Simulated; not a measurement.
# YOF (P4/nmm): the host for defect calculations, part 2 of 2

Aim: the runs on the perfect crystal YOF (P4/nmm) that a defect calculation needs first.

Plane-wave PAW DFT, PBEsol; relaxation of the host's cell and atoms; PAW set soft_1 (the session's first sound run).

So far. Step 3 (Dielectric tensors of the host): The principal values of the electronic dielectric tensor are 3.13, 3.61 and 3.61. The principal values of the static dielectric tensor are 9.83, 17.24 and 17.24. The relaxed cell has a = 3.811, c = 5.422 Å (conventional setting).

### Step 4. Primitive cell on a dense mesh

A dense mesh gives the host's converged energy, against which the supercell's sampling is tested.

This step: plane-wave PAW DFT, PBEsol; single point of the host's primitive cell on a dense mesh; PAW set soft_1.

Input file dense/input.yaml:

```yaml
crystal:
  lattice:
    - [3.8109124793, 0.0, 0.0]
    - [0.0, 3.8109124793, 0.0]
    - [0.0, 0.0, 5.4215783913]
  atoms:
    - { symbol: "Y", position: [0.5, 0.0, 0.7113391483] }
    - { symbol: "Y", position: [0.0, 0.5, 0.2886608517] }
    - { symbol: O, position: [0.0, 0.0, 0.5] }
    - { symbol: O, position: [0.5, 0.5, 0.5] }
    - { symbol: F, position: [0.5, 0.5, 0.0] }
    - { symbol: F, position: [0.0, 0.0, 0.0] }
basis:
  ecutwfc: 420
  xc_grid: 2
hamiltonian:
  xc: pbesol
  pseudopotentials: { kind: paw, paw: { folder: soft_1 }, xc_functional: pbe }
kpoints:
  mp_grid: { grid: [7, 7, 5] }
scf:
  occupations: { method: fermi_dirac, width: 0.01 }
  max_iter: 80
```

Launch:

```sh
> dft run input.yaml --threads 8 --pin off --max-ram 15073MiB --backend cpu --events-out ev --progress --plain --runs-dir out
```

Numbers of over 12 decimals in the logs are rounded to 6 here.

The log of the run:

```text
[...]
Crystal: 6 atoms, lattice volume = 78.738 Å³
Basis set: ecut = 420 eV, 1523 PW (Γ), exchange–correlation on 54×54×80 points (8 copies of the dense FFT grid, shifted against one another)
Bands: 30, of which v1, the nominal top of the filled ones, is band 24 counted from 1 (23 counted from 0)
Symmetry: 16 space group operations
[...]
k-points: 30 of 245
[...]
SCF iter   1: F=—  HF=-10336.427884 eV  |F-HF|=—  |Δ(HF+E_count)|=         —  Δρ=2.30e-1  dr2=5.17e1  ethr=3.10e-3  ⟨swp⟩=5.8  Hψ=3711  notcnv=0
[...]
SCF iter   9: F=-10325.644438 eV  HF=-10325.644438 eV  |F-HF|=1.90e-8  |Δ(HF+E_count)|=   1.53e-6  Δρ=4.35e-6  dr2=1.38e-8  ethr=2.08e-10  ⟨swp⟩=3.0  Hψ=2054  notcnv=0
SCF 1 converged in 9 iterations: F = -10325.644438 eV  dr2 = 1.38e-8
[...]
SCF converged after 9 iterations
Free energy (F): -10325.644438 eV
[...]
Internal energy: -10325.644438 eV  (E = F + TS)
E sigma→0 (E₀):  -10325.644438 eV
Fermi energy:    10.899808 eV
[...]
```

It took 0.81 s on 8 threads of Arm Neoverse V1, shared host; peak memory 0.35 GiB.

### Step 5. Self-consistent run

This step: plane-wave PAW DFT, PBEsol; single point of the defect-free supercell, a test of its k-points; PAW set soft_1.

System of this step: YOF (P4/nmm). The structure is tetragonal, space group P4/nmm (No. 129). Conventional cell: a = 3.811 Å, b = 3.811 Å, c = 5.422 Å, α = 90.00°, β = 90.00°, γ = 90.00°. Y has 4 O at 2.22 Å and 4 F at 2.47 Å nearest. O has 4 Y at 2.22 Å nearest. Nearest to F lie 4 Y at 2.47 Å. Farther neighbours and most contacts between anions are not listed.

Input file pristine.sampling/input.yaml:

```yaml
crystal:
  lattice:
    - [-3.8109124793, 3.8109124793, 5.4215783913]
    - [3.8109124793, -3.8109124793, 5.4215783913]
    - [3.8109124793, 3.8109124793, -5.4215783913]
  atoms:
    - { symbol: "Y", position: [0.3556695742, 0.1056695742, 0.75] }
    - { symbol: "Y", position: [0.3556695742, 0.6056695742, 0.25] }
    - { symbol: "Y", position: [0.8556695742, 0.1056695742, 0.25] }
    - { symbol: "Y", position: [0.8556695742, 0.6056695742, 0.75] }
    - { symbol: "Y", position: [0.3943304258, 0.1443304258, 0.25] }
    - { symbol: "Y", position: [0.3943304258, 0.6443304258, 0.75] }
    - { symbol: "Y", position: [0.8943304258, 0.1443304258, 0.75] }
    - { symbol: "Y", position: [0.8943304258, 0.6443304258, 0.25] }
    - { symbol: O, position: [0.25, 0.25, 0.0] }
    - { symbol: O, position: [0.25, 0.75, 0.5] }
    - { symbol: O, position: [0.75, 0.25, 0.5] }
    - { symbol: O, position: [0.75, 0.75, 0.0] }
    - { symbol: O, position: [0.0, 0.0, 0.5] }
    - { symbol: O, position: [0.0, 0.5, 0.0] }
    - { symbol: O, position: [0.5, 0.0, 0.0] }
    - { symbol: O, position: [0.5, 0.5, 0.5] }
    - { symbol: F, position: [0.25, 0.25, 0.5] }
    - { symbol: F, position: [0.25, 0.75, 0.0] }
    - { symbol: F, position: [0.75, 0.25, 0.0] }
    - { symbol: F, position: [0.75, 0.75, 0.5] }
    - { symbol: F, position: [0.0, 0.0, 0.0] }
    - { symbol: F, position: [0.0, 0.5, 0.5] }
    - { symbol: F, position: [0.5, 0.0, 0.5] }
    - { symbol: F, position: [0.5, 0.5, 0.0] }
basis:
  ecutwfc: 420
  xc_grid: 2
hamiltonian:
  xc: pbesol
  pseudopotentials: { kind: paw, paw: { folder: soft_1 }, xc_functional: pbe }
kpoints:
  mp_grid: { grid: [1, 1, 1], shift: [0.25, 0.25, 0.25] }
scf:
  occupations: { method: fermi_dirac, width: 0.01 }
  max_iter: 80
```

The log of the run:

```text
[...]
Crystal: 24 atoms, lattice volume = 314.952 Å³
Basis set: ecut = 420 eV, 6191 PW (Γ), exchange–correlation on 108×108×108 points (8 copies of the dense FFT grid, shifted against one another)
Bands: 120, of which v1, the nominal top of the filled ones, is band 96 counted from 1 (95 counted from 0)
Symmetry: 64 space group operations
[...]
k-points: 1
[...]
SCF iter   1: F=—  HF=-41346.260563 eV  |F-HF|=—  |Δ(HF+E_count)|=         —  Δρ=2.30e-1  dr2=2.08e2  ethr=3.10e-3  ⟨swp⟩=6.0  Hψ=414  notcnv=0  defer=3
[...]
SCF iter   9: F=-41303.188116 eV  HF=-41303.188116 eV  |F-HF|=9.64e-8  |Δ(HF+E_count)|=   5.84e-6  Δρ=6.04e-6  dr2=9.81e-8  ethr=1.64e-10  ⟨swp⟩=3.0  Hψ=259  notcnv=0
SCF 1 converged in 9 iterations: F = -41303.188116 eV  dr2 = 9.81e-8
[...]
SCF converged after 9 iterations
Free energy (F): -41303.188116 eV
[...]
Internal energy: -41303.188116 eV  (E = F + TS)
E sigma→0 (E₀):  -41303.188116 eV
Fermi energy:    11.112629 eV
[...]
```

Elapsed: 0.88 s, on 8 threads; peak memory 0.49 GiB; 5.1 s of CPU time.

Numbers from this step:

```
energy over dense mesh : -0.02543 eV/atom
```

### Step 6. Defect free supercell relaxed from its symmetric sites

This cell, the one that will hold the defects, is built from the relaxed host. Its coarser k-points can move the atoms a little, so it is relaxed from the symmetric sites, as the reference for the test of stability.

This step: plane-wave PAW DFT, PBEsol; relaxation of the defect-free supercell from its symmetric sites; PAW set soft_1.

pristine.symmetric/input.yaml, as its differences from pristine.sampling/input.yaml of step 5:

```diff
@@ -41 +41,12 @@
   max_iter: 80
+output:
+  forces: true
+relax:
+  f_tol: 0.01
+  max_steps: 60
+  escape_saddle: false
+checkpoint:
+  write: "../pristine.symmetric.run"
+  compress: false
+  write_wavefunctions: false
+  write_every: 100000
```

The log of the run:

```text
[...]
Crystal: 24 atoms, lattice volume = 314.952 Å³
Basis set: ecut = 420 eV, 6191 PW (Γ), exchange–correlation on 108×108×108 points (8 copies of the dense FFT grid, shifted against one another)
Bands: 120, of which v1, the nominal top of the filled ones, is band 96 counted from 1 (95 counted from 0)
Symmetry: 64 space group operations
[...]
k-points: 1
[...]
SCF iter   1: F=—  HF=-41346.260563 eV  |F-HF|=—  |Δ(HF+E_count)|=         —  Δρ=2.30e-1  dr2=2.08e2  ethr=3.10e-3  ⟨swp⟩=6.0  Hψ=414  notcnv=0  defer=3
[...]
SCF iter   9: F=-41303.188116 eV  HF=-41303.188116 eV  |F-HF|=8.88e-8  |Δ(HF+E_count)|=   5.76e-6  Δρ=5.78e-6  dr2=8.85e-8  ethr=1.30e-9  ⟨swp⟩=4.0  Hψ=348  notcnv=0
SCF 1 converged in 9 iterations: F = -41303.188116 eV  dr2 = 8.85e-8
[...]
relax step   1: F+E_penalty+E_count = -41303.18811616 eV  Δ(F+E_penalty+E_count) = +0.000e0 eV  max|allowed force component| = 2.381e-2 eV/Å  Δτ_max = 0.0000 Å  (9 SCF iters, dr2 threshold 2.50e-6 eV, accepted)
[...]
relax step   2: F+E_penalty+E_count = -41303.18814493 eV  Δ(F+E_penalty+E_count) = -2.877e-5 eV  max|allowed force component| = 1.899e-2 eV/Å  Δτ_max = 0.0015 Å  (5 SCF iters, accepted)
SCF iter   1: F=—  HF=-41303.188465 eV  |F-HF|=—  |Δ(HF+E_count)|=         —  Δρ=9.13e-5  dr2=2.05e-5  ethr=1.08e-7  ⟨swp⟩=2.0  Hψ=198  notcnv=0  defer=16
[...]
SCF iter   4: F=-41303.188196 eV  HF=-41303.188196 eV  |F-HF|=1.64e-8  |Δ(HF+E_count)|=   2.81e-8  Δρ=3.58e-6  dr2=2.92e-8  ethr=5.21e-11  ⟨swp⟩=2.0  Hψ=404  notcnv=0
SCF 3 converged in 4 iterations: F = -41303.188196 eV  dr2 = 2.92e-8
relax step   3: F+E_penalty+E_count = -41303.18819621 eV  Δ(F+E_penalty+E_count) = -5.128e-5 eV  max|allowed force component| = 1.610e-5 eV/Å  Δτ_max = 0.0007 Å  (4 SCF iters, accepted)
SCF converged after 4 iterations
Free energy (F): -41303.188196 eV
[...]
Internal energy: -41303.188196 eV  (E = F + TS)
E sigma→0 (E₀):  -41303.188196 eV
Fermi energy:    11.109583 eV
[...]
--- Forces (eV/Å), atoms counted from 1 ---
  atom   1  Y      0.00000000    -0.00000000    -0.00001610
  atom   2  Y     -0.00000000     0.00000000    -0.00001610
  atom   3  Y     -0.00000000     0.00000000    -0.00001610
  atom   4  Y     -0.00000000    -0.00000000    -0.00001610
  atom   5  Y     -0.00000000    -0.00000000     0.00001610
  atom   6  Y     -0.00000000    -0.00000000     0.00001610
  atom   7  Y     -0.00000000     0.00000000     0.00001610
  atom   8  Y      0.00000000     0.00000000     0.00001610
  atom   9  O      0.00000000    -0.00000000     0.00000000
  atom  10  O      0.00000000     0.00000000     0.00000000
  atom  11  O      0.00000000     0.00000000    -0.00000000
  atom  12  O      0.00000000     0.00000000    -0.00000000
  atom  13  O      0.00000000     0.00000000     0.00000000
  atom  14  O     -0.00000000     0.00000000     0.00000000
  atom  15  O      0.00000000     0.00000000    -0.00000000
  atom  16  O      0.00000000    -0.00000000     0.00000000
  atom  17  F     -0.00000000     0.00000000     0.00000000
  atom  18  F      0.00000000     0.00000000     0.00000000
  atom  19  F      0.00000000    -0.00000000    -0.00000000
  atom  20  F      0.00000000    -0.00000000    -0.00000000
  atom  21  F      0.00000000     0.00000000     0.00000000
  atom  22  F     -0.00000000    -0.00000000     0.00000000
  atom  23  F      0.00000000     0.00000000     0.00000000
  atom  24  F     -0.00000000    -0.00000000     0.00000000
  max |Σ_I F_I| component: 1.94e-25 eV/Å
--- Relaxed structure (3 steps of the walk, 3 accepted, 0 SCFs on fresh bases) ---
  F+E_penalty+E_count = -41303.18819621 eV   max|allowed force component| = 1.610e-5 eV/Å
  atoms:
    - { symbol: Y, position: [0.355592, 0.105592, 0.75] }
    - { symbol: Y, position: [0.355592, 0.605592, 0.250000] }
    - { symbol: Y, position: [0.855592, 0.105592, 0.25] }
    - { symbol: Y, position: [0.855592, 0.605592, 0.75] }
    - { symbol: Y, position: [0.394408, 0.144408, 0.25] }
    - { symbol: Y, position: [0.394408, 0.644408, 0.75] }
    - { symbol: Y, position: [0.894408, 0.144408, 0.75] }
    - { symbol: Y, position: [0.894408, 0.644408, 0.250000] }
    - { symbol: O, position: [0.250000, 0.250000, 0] }
    - { symbol: O, position: [0.25, 0.750000, 0.5] }
    - { symbol: O, position: [0.750000, 0.25, 0.5] }
    - { symbol: O, position: [0.750000, 0.750000, 0] }
    - { symbol: O, position: [2.7755575615628914e-17, 2.7755575615628914e-17, 0.5] }
    - { symbol: O, position: [-2.7755575615628914e-17, 0.5, 0.0] }
    - { symbol: O, position: [0.5, -2.7755575615628914e-17, 0.0] }
    - { symbol: O, position: [0.5, 0.5, 0.5] }
    - { symbol: F, position: [0.25, 0.25, 0.5] }
    - { symbol: F, position: [0.250000, 0.750000, 0.0] }
    - { symbol: F, position: [0.750000, 0.250000, 0.0] }
    - { symbol: F, position: [0.75, 0.75, 0.5] }
    - { symbol: F, position: [0, 0, 0] }
    - { symbol: F, position: [0, 0.5, 0.5] }
    - { symbol: F, position: [0.5, 0, 0.5] }
    - { symbol: F, position: [0.500000, 0.500000, 0] }
```

The job ended after 2 s (8 threads; peak memory 0.47 GiB; 12 s of CPU time).

No atom moved by 0.005 Å in the relaxation.

### Step 7. Defect free supercell relaxed from displaced atoms

This step: plane-wave PAW DFT, PBEsol; relaxation of the defect-free supercell from random displacements, a test of the host's stability; PAW set soft_1.

pristine.rattled/input.yaml, as its differences from pristine.symmetric/input.yaml of step 6:

```diff
@@ -45,6 +45,6 @@
   f_tol: 0.01
-  max_steps: 60
-  escape_saddle: false
+  max_steps: 120
+  random_displacement: { amplitude: 0.08, seed: 6127 }
 checkpoint:
-  write: "../pristine.symmetric.run"
+  write: "../pristine.rattled.run"
   compress: false
```

The log of the run:

```text
[...]
Crystal: 24 atoms, lattice volume = 314.952 Å³
Basis set: ecut = 420 eV, 6191 PW (Γ), exchange–correlation on 108×108×108 points (8 copies of the dense FFT grid, shifted against one another)
Bands: 120, of which v1, the nominal top of the filled ones, is band 96 counted from 1 (95 counted from 0)
Symmetry: 1 space group operations
k-points: 1
[...]
SCF iter   1: F=—  HF=-41345.270341 eV  |F-HF|=—  |Δ(HF+E_count)|=         —  Δρ=2.29e-1  dr2=2.06e2  ethr=3.10e-3  ⟨swp⟩=6.0  Hψ=415  notcnv=0  defer=5
[...]
SCF iter   9: F=-41302.306404 eV  HF=-41302.306404 eV  |F-HF|=6.20e-8  |Δ(HF+E_count)|=   2.79e-5  Δρ=3.37e-5  dr2=2.18e-6  ethr=1.30e-9  ⟨swp⟩=3.0  Hψ=449  notcnv=0
SCF 1 converged in 9 iterations: F = -41302.306404 eV  dr2 = 2.18e-6
[...]
relax step   1: F+E_penalty+E_count = -41302.30640396 eV  Δ(F+E_penalty+E_count) = +0.000e0 eV  max|allowed force component| = 1.488e0 eV/Å  Δτ_max = 0.0000 Å  (9 SCF iters, dr2 threshold 2.50e-6 eV, accepted)
[...]
relax step   2: F+E_penalty+E_count = -41302.66334607 eV  Δ(F+E_penalty+E_count) = -3.569e-1 eV  max|allowed force component| = 1.697e0 eV/Å  Δτ_max = 0.1728 Å  (7 SCF iters, dr2 threshold 1.00e-4 eV, accepted)
relax step   3: F+E_penalty+E_count = -41303.18765253 eV  Δ(F+E_penalty+E_count) = -5.243e-1 eV  max|allowed force component| = 3.824e-2 eV/Å  Δτ_max = 0.1144 Å  (6 SCF iters, dr2 threshold 1.00e-4 eV, accepted)
relax step   4: F+E_penalty+E_count = -41303.18765502 eV  Δ(F+E_penalty+E_count) = -2.485e-6 eV  max|allowed force component| = 3.822e-2 eV/Å  Δτ_max = 0.0000 Å  (4 SCF iters, accepted)
SCF iter   1: F=—  HF=-41303.188891 eV  |F-HF|=—  |Δ(HF+E_count)|=         —  Δρ=1.05e-3  dr2=1.36e-3  ethr=1.21e-5  ⟨swp⟩=2.0  Hψ=238  notcnv=0  defer=16
[...]
SCF iter   6: F=-41303.188189 eV  HF=-41303.188189 eV  |F-HF|=3.16e-8  |Δ(HF+E_count)|=   5.57e-8  Δρ=4.60e-6  dr2=4.31e-8  ethr=5.21e-11  ⟨swp⟩=4.0  Hψ=364  notcnv=0
SCF 5 converged in 6 iterations: F = -41303.188189 eV  dr2 = 4.31e-8
relax step   5: F+E_penalty+E_count = -41303.18818927 eV  Δ(F+E_penalty+E_count) = -5.343e-4 eV  max|allowed force component| = 1.533e-3 eV/Å  Δτ_max = 0.0123 Å  (6 SCF iters, accepted)
SCF converged after 6 iterations
Free energy (F): -41303.188189 eV
[...]
Internal energy: -41303.188189 eV  (E = F + TS)
E sigma→0 (E₀):  -41303.188189 eV
Fermi energy:    11.109745 eV
[...]
--- Forces (eV/Å), atoms counted from 1 ---
  atom   1  Y      0.00018441    -0.00057686    -0.00122380
  atom   2  Y     -0.00079666     0.00060626    -0.00153328
  atom   3  Y      0.00019297    -0.00061037    -0.00136467
  atom   4  Y     -0.00016646     0.00084749    -0.00101889
  atom   5  Y      0.00020567     0.00006378     0.00039563
  atom   6  Y     -0.00012179     0.00034072     0.00091515
  atom   7  Y     -0.00043253    -0.00112534     0.00028988
  atom   8  Y     -0.00032178    -0.00006358     0.00144798
  atom   9  O      0.00057500     0.00031007     0.00064657
  atom  10  O      0.00035024    -0.00025912     0.00057326
  atom  11  O      0.00036469     0.00071540    -0.00002299
  atom  12  O      0.00035727    -0.00002359     0.00051046
  atom  13  O      0.00052950    -0.00004314     0.00008407
  atom  14  O      0.00068661    -0.00028618     0.00105930
  atom  15  O      0.00050048     0.00056420    -0.00001330
  atom  16  O     -0.00023331    -0.00006750    -0.00018666
  atom  17  F     -0.00035487     0.00074833    -0.00003252
  atom  18  F     -0.00024756    -0.00078733     0.00010361
  atom  19  F     -0.00038006    -0.00075501     0.00021254
  atom  20  F      0.00008494     0.00050267    -0.00051217
  atom  21  F      0.00077085    -0.00000928     0.00035006
  atom  22  F     -0.00112725    -0.00034052    -0.00050089
  atom  23  F     -0.00067961     0.00008529    -0.00008547
  atom  24  F      0.00017550     0.00018367    -0.00010606
  max |Σ_I F_I| component: 1.16e-4 eV/Å
--- Relaxed structure (5 steps of the walk, 5 accepted, 0 SCFs on fresh bases) ---
  F+E_penalty+E_count = -41303.18818927 eV   max|allowed force component| = 1.533e-3 eV/Å
  atoms:
    - { symbol: Y, position: [0.357288, 0.104879, 0.749775] }
    - { symbol: Y, position: [0.357258, 0.604896, 0.249765] }
    - { symbol: Y, position: [0.857284, 0.104871, 0.249769] }
    - { symbol: Y, position: [0.857259, 0.604881, 0.749767] }
    - { symbol: Y, position: [0.396093, 0.143698, 0.249767] }
    - { symbol: Y, position: [0.396073, 0.643688, 0.749763] }
    - { symbol: Y, position: [0.896103, 0.143695, 0.749781] }
    - { symbol: Y, position: [0.896075, 0.643688, 0.249782] }
    - { symbol: O, position: [0.251683, 0.249322, -0.000184] }
    - { symbol: O, position: [0.251664, 0.749233, 0.499711] }
    - { symbol: O, position: [0.751669, 0.249237, 0.499701] }
    - { symbol: O, position: [0.751675, 0.749314, -0.000178] }
    - { symbol: O, position: [0.001736, -0.000708, 0.499821] }
    - { symbol: O, position: [0.001616, 0.499255, -0.000290] }
    - { symbol: O, position: [0.501628, -0.000734, -0.000299] }
    - { symbol: O, position: [0.501726, 0.499307, 0.499821] }
    - { symbol: F, position: [0.251426, 0.249278, 0.499494] }
    - { symbol: F, position: [0.251935, 0.749351, 0.000107] }
    - { symbol: F, position: [0.751937, 0.249344, 0.000108] }
    - { symbol: F, position: [0.751442, 0.749275, 0.499496] }
    - { symbol: F, position: [0.001629, -0.000971, -0.000514] }
    - { symbol: F, position: [0.001744, 0.499587, 0.500121] }
    - { symbol: F, position: [0.501723, -0.000434, 0.500090] }
    - { symbol: F, position: [0.501629, 0.499055, -0.000498] }
```

It took 5 s on 8 threads; peak memory 0.46 GiB; 32 s of CPU time.

The steps of the relaxation:

```
step  energy less that of the first step (eV)  largest force component (eV/Å)
   1                                   0.0000                          1.4876
   2                                  -0.3569                          1.6967
   3                                  -0.8812                          0.0382
   4                                  -0.8813                          0.0382
   5                                  -0.8818                          0.0015
```

The relaxation ends 37 meV an atom lower than the displaced start, with a largest force component of 0.0015 eV/Å.

### Step 8. What came out

```json
{
  "primitive cell vectors, lengths": "3.811, 3.811, 5.422 Å",
  "electronic dielectric constant": "principal values (3.13, 3.61, 3.61)",
  "static dielectric constant": "principal values (9.83, 17.24, 17.24)",
  "gap on the k-mesh of the response run (PBEsol)": "5.07 eV",
  "supercell relaxed in its symmetry less the displaced and relaxed one": "0.000 eV",
  "energy an atom at one point at (¼, ¼, ¼) less that on the dense mesh": "-0.025 eV"
}
```

In words: Step 7: The energy fell by 0.882 eV from the randomly displaced start; the atoms end within 0.005 Å of the sites as typed, once the mean shift is taken out. The displaced cell ends within 0.01 eV of the symmetric one relaxed in its symmetry, so no lower structure shows in this supercell. The k-mesh can miss the band edges, so this gap is an upper bound at this level. All at zero temperature.

[Logs are printed without paths, hosts, clocks, repeated set-up lines and the standing remarks that a program may print on its own settings, such as how far it seeks lower states.]

[Hosts, paths, dates, database ids (printed as entryN), source tags and the programs' standing remarks are cut or masked in the printed files.]

[Runs of the host that timed out are not shown.]

[For some hosts the program warned that the k-mesh of the response run may be too coarse for force constants and the static dielectric constant; such warnings are not always shown.]
